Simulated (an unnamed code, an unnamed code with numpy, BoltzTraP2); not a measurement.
## Ba2NF: Seebeck coefficient, 300 K against p-type doping, fitted and tested on a withheld row

System: Ba2NF, 2 Ba, 1 N and 1 F in the cell, space group R-3m. Cell as run: a = 6.857, b = 6.857, c = 6.857 Å, angles 33.1, 33.1, 33.1°, 4 atoms. From the study “Band extrema and thermoelectric coefficients of Ba2NF”.

Method: DFT LDA, scalar-relativistic, plane waves, PAW (unnamed code). Settings shared by all rows: cutoff 420 eV. Semilocal functionals usually give gaps that are too small, and light masses that are too light along with them. Spin–orbit coupling is left out, which can shift and split bands of the heavier elements.

Boltzmann transport in rigid bands with a constant relaxation time, without phonon drag. Mean of the diagonal.

Computed values, one withheld:

```csv
p-type doping (cm⁻³),"Seebeck coefficient, 300 K (μV/K)"
1.000e17,988.3
1.000e18,790.0
3.000e18,695.3
1.000e19,591.6
3.000e19,497.1
1.000e20,393.8
3.000e20,?
1.000e21,200.1
```

Q: Choose a law, fit it, and give the withheld Seebeck coefficient, 300 K (p-type doping = 3.000e20 cm⁻³).

**Law.** For a non-degenerate semiconductor the Seebeck coefficient moves by (k/e) ln 10 = 198 μV/K for each decade of carriers, a straight line in log10 n. Only rows with |S| over 200 μV/K (a picked bound, near the onset of degeneracy) and past any maximum of |S| are used. In symbols, S = c0 + c1 log10 n, with Seebeck coefficient, 300 K in μV/K.

**Fit.** Least squares on 7 rows: the means are 18.9934 for log10 n and 593.743 for the value; the sums about the means are Sxx = 10.5008 and Sxy = -2071.81. So c1 = Sxy/Sxx = -197.301 and c0 = 593.743 − c1 × 18.9934 = 4341.17.

```csv
p-type doping (cm⁻³),log10 n,computed,fit,computed − fit
1.000e17,17,988.3,987.05,1.25
1.000e18,18,790.0,789.75,0.25
3.000e18,18.477,695.3,695.64,-0.34
1.000e19,19,591.6,592.45,-0.85
3.000e19,19.477,497.1,498.34,-1.24
1.000e20,20,393.8,395.15,-1.35
1.000e21,21,200.1,197.85,2.25
```

The slope is -197 μV/K a decade, 99 % of the non-degenerate 198.

**Prediction.** At p-type doping = 3.000e20 cm⁻³, log10 n = 20.477, so the law predicts 301.04 μV/K. The computed value is 300.3 μV/K, 0.74 below the prediction (0.2 % of it). The row lies between fitted rows, so this is an interpolation. The miss is smaller than the rms residual of the fit, 1.25.

Measured cost of this study's runs, whether or not they are used above (unnamed code, LDA, Ba2NF, 4 atoms, cutoff 420 eV), all on 2 threads of Arm Neoverse V2, shared host:

| run | k-mesh | dense mesh | runs | wall time |
| --- | --- | --- | --- | --- |
| SCF | 6×6×6 | – | 1 | 2.2 s |
| cell relaxation | 9×9×9 | – | 3 | 7.9 to 37 s each |
| SCF, dense-mesh levels and bands, from a saved state | 9×9×9 | 18×18×18 | 1 | 22 s |
| SCF and states at listed k-points, from a saved state | 9×9×9 | – | 1 | 8.3 s |

[Launcher and loader lines and one remark on files are left out of these logs.]

[Logs are printed without paths, hosts, clocks, repeated set-up lines and the standing remarks that a program may print on its own settings, such as how far it seeks lower states.]

[Hosts, paths, dates, database ids (printed as entryN), source tags and the programs' standing remarks are cut or masked in the printed files.]
